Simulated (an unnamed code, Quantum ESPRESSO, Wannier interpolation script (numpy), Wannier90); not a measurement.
**CsAu: intrinsic spin Hall effect**

Wanted: a Wannier model of CsAu with spin–orbit coupling and its spin Hall conductivity.

Method: PBE, plane waves, spinors with spin–orbit coupling; Wannier interpolation on the unnamed code's states.

Most raw output is cut from this account.

## (1) Set-up

The structure is cubic, space group Pm-3m (No. 221). The conventional cell has a = 4.258 Å, b = 4.258 Å, c = 4.258 Å, α = 90.00°, β = 90.00°, γ = 90.00°. Nearest to Cs lie 8 Au at 3.69 Å. Nearest to Au lie 8 Cs at 3.69 Å. Farther neighbours are not listed.

The cell is taken from the Crystallography Open Database. 

## (2) SCF on spinors

Without spin–orbit coupling the spin Hall conductivity of a non-magnetic crystal vanishes, so the run uses two-component states. It also sets the energy scale for the windows of the Wannier step. A path through the zone is solved too, as a test for the model.

File input.yaml:

```yaml
crystal:
  lattice:
    - [4.258, 0.0, 0.0]
    - [0.0, 4.258, 0.0]
    - [0.0, 0.0, 4.258]
  atoms:
    - { symbol: Cs, position: [0.5, 0.5, 0.5] }
    - { symbol: Au, position: [0.0, 0.0, 0.0] }
kpoints:
  mp_grid: { grid: [5, 5, 5] }
  band_path:
    path:
      - [0.0, 0.0, 0.0]
      - [0.0, 0.5, 0.0]
      - [0.5, 0.5, 0.0]
      - [0.0, 0.0, 0.0]
      - [0.5, 0.5, 0.5]
      - [0.0, 0.5, 0.0]
    npoints: 15
scf:
  occupations: { method: fermi_dirac, width: 0.05 }
  n_extra_bands: 16
  max_iter: 120
hamiltonian:
  xc: pbe
  pseudopotentials: { kind: nc_fr }
magnetization:
  noncollinear: true
  spin_orbit: true
basis:
  ecutwfc: 830.0
output:
  write_bands: true
  eigenvalues: true
checkpoint:
  write: ck
```

Command:

```
$ dft run input.yaml --threads 2 --pin off --max-ram 6144MiB --backend cpu --events-out ev --progress --plain --runs-dir out
```

Elapsed: 55 s, on 2 threads of Arm Neoverse V1, shared host; peak memory 0.9 GiB; 1.8 min of CPU time.

Read from the output:

| Quantity | Value |
| --- | --- |
| Fermi energy | 7.562 eV |
| gap, the smaller of mesh and path | 0.943 eV |

The run, held to time reversal, converged; its Fermi energy lies at 7.56 eV on this program's zero.

The cutoff lies under the one recommended for these potentials, to save time; total energies need not be converged at it.

## (3) Wannier functions

The dense sums are done on a tight-binding model made from this coarse mesh. The frozen window covers the Fermi energy, where the model has to be best; the outer window reaches high to give the trial orbitals states to project on.

Trial orbitals: Cs 6s, Cs 6p, Au 6s, Au 6p and Au 5d (26 spinor functions). The windows are counted from 7.63 eV, midway between the highest filled and the lowest empty state of the run before: outer to 23.0 eV above it, frozen to 3.5 eV.

input.yaml, the sections that differ from step 2:

```yaml
kpoints:
  mp_grid: { grid: [5, 5, 5] }
checkpoint:
  read: ck
  post_process_only: true
output:
  wannier:
    kmesh: [3, 3, 3]
    projections:
      - { species: Cs, l: s, shell: 6 }
      - { species: Cs, l: p, shell: 6 }
      - { species: Au, l: s, shell: 6 }
      - { species: Au, l: p, shell: 6 }
      - { species: Au, l: d, shell: 5 }
    seedname: w
    disentanglement: { window: [3.76, 30.63], frozen_window: [3.76, 11.1] }
# crystal, scf, hamiltonian, magnetization, basis: as in step 2
```

Run time: 61 s. Hardware: 2 threads; peak memory 0.68 GiB.

The run warns that some states missed the solver's threshold; the test on the path below shows whether that reached the model.

The run wrote the overlaps, projections and energies for the next step.

## (4) Berry-phase sums

Now the model is summed over the zone. Several meshes show the convergence; the finer ones use the symmetry of the state to skip equivalent points.

A script picks the subspace from the projections, lowers the spread by a short descent, and takes spin and orbital operators from the orthonormalised projections. Pairs of states closer than 0.02 eV are damped in the spin and orbital sums (the key broadening serves the optics alone). Meshes are rounded to multiples of the Wannier mesh, and the results are averaged over the point group, which imposes its zeros and equalities. The tops of the windows are set anew from the energies on the Wannier mesh. The key l_leaves_out drops the listed p shells from the orbital operator. 

File berry.in:

```
seed = w
model = projections
fermi_energy = 7.62658
temperature = 300
threads = 2
meshes = 24 24 24  48 48 48  75 75 75
reduce_mesh = true
outer_window = 3.76 29.49
frozen_window = 3.76 11.10
subspace_iterations = 15
spread_steps = 150
start = atomic
l_leaves_out = 2 4  # p shells of the metals
broadening = 0.1
bands_file = bands.tsv
path = 0 0 0  0 0.5 0  0.5 0.5 0  0 0 0  0.5 0.5 0.5  0 0.5 0
check_window = 1.97
```

Command:

```
$ python berry.py berry.in
```

Wall time 26 s (2 threads); peak memory 0.16 GiB.

The model misses the run's bands near the Fermi energy by more than 50 meV r.m.s. or 400 meV, so its sums are not taken as properties.

Read from the output:

| Property | Result |
| --- | --- |
| least singular value of the projections | 2.55e-7 |
| miss along the path near the Fermi energy, r.m.s. | 0.3818 eV |
| miss along the path near the Fermi energy, largest | 1.598 eV |

## (5) Outcome

| Quantity | Value |
| --- | --- |
| Hall conductivities | none obtained |

What this shows: No Hall value is taken from this chain: the model missed its limits, as told above.

[Logs and program files are shortened in this print: banners, set-up blocks, solver, clock and traceback lines can be left out without a mark of their own.]

[Logs are printed without paths, hosts, clocks, repeated set-up lines and the standing remarks that a program may print on its own settings, such as how far it seeks lower states.]

[Hosts, paths, dates, database ids (printed as entryN), source tags and the programs' standing remarks are cut or masked in the printed files.]

[Where a cell is said to come from a database of computed structures, the database is the Materials Project.]

[Lattice constants of own cells that a recipe calls measured were typed without a cited source.]

[This study's Quantum ESPRESSO runs used version 7.5.]
